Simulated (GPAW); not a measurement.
```xyz
2
Lattice="0.000 2.535 2.535 2.535 0.000 2.535 2.535 2.535 0.000" Properties=species:S:1:pos:R:3 pbc="T T T" subject="Optical response of BeSe" method="DFT, PBE, plane-wave PAW (GPAW data sets), scalar-relativistic, RPA, optical limit (and 2 further levels or steps)" program="GPAW 26.7.0" settings_of_one_run="response mesh 12×12×12, line width 0.15 eV, local field cutoff 60 eV, cutoff 500 eV, RPA kernel" cost="3 runs, 26 s in all on 1 thread of Arm Neoverse V2, shared host (the runs of this entry)" notes="The database entry behind the starting cell differs from later determinations by our own check (about 1.3 % short). Excitons and phonon-assisted transitions are missing; PBE gaps are as a rule too small, which pulls the onset down and ε∞ up. Distinct maxima of Im ε, read by a parabola through the highest points, lie at 6.30 eV (17), 7.06 eV (13) and 11.02 eV (2.6)." electronic_dielectric_constant_eps_infinity_mean_over_x_y_and_z_by_symmetry_where_fewer_were_run_rpa="5.66" main_peak_of_im_epsilon_first_axis="6.30 eV"
Se    3.803    3.803    3.803
Be    0.000    0.000    0.000
```

[Machine, clock and banner lines and Python warnings are left out of the logs.]

[Logs are printed without paths, hosts, clocks, repeated set-up lines and the standing remarks that a program may print on its own settings, such as how far it seeks lower states.]

[Hosts, paths, dates, database ids (printed as entryN), source tags and the programs' standing remarks are cut or masked in the printed files.]
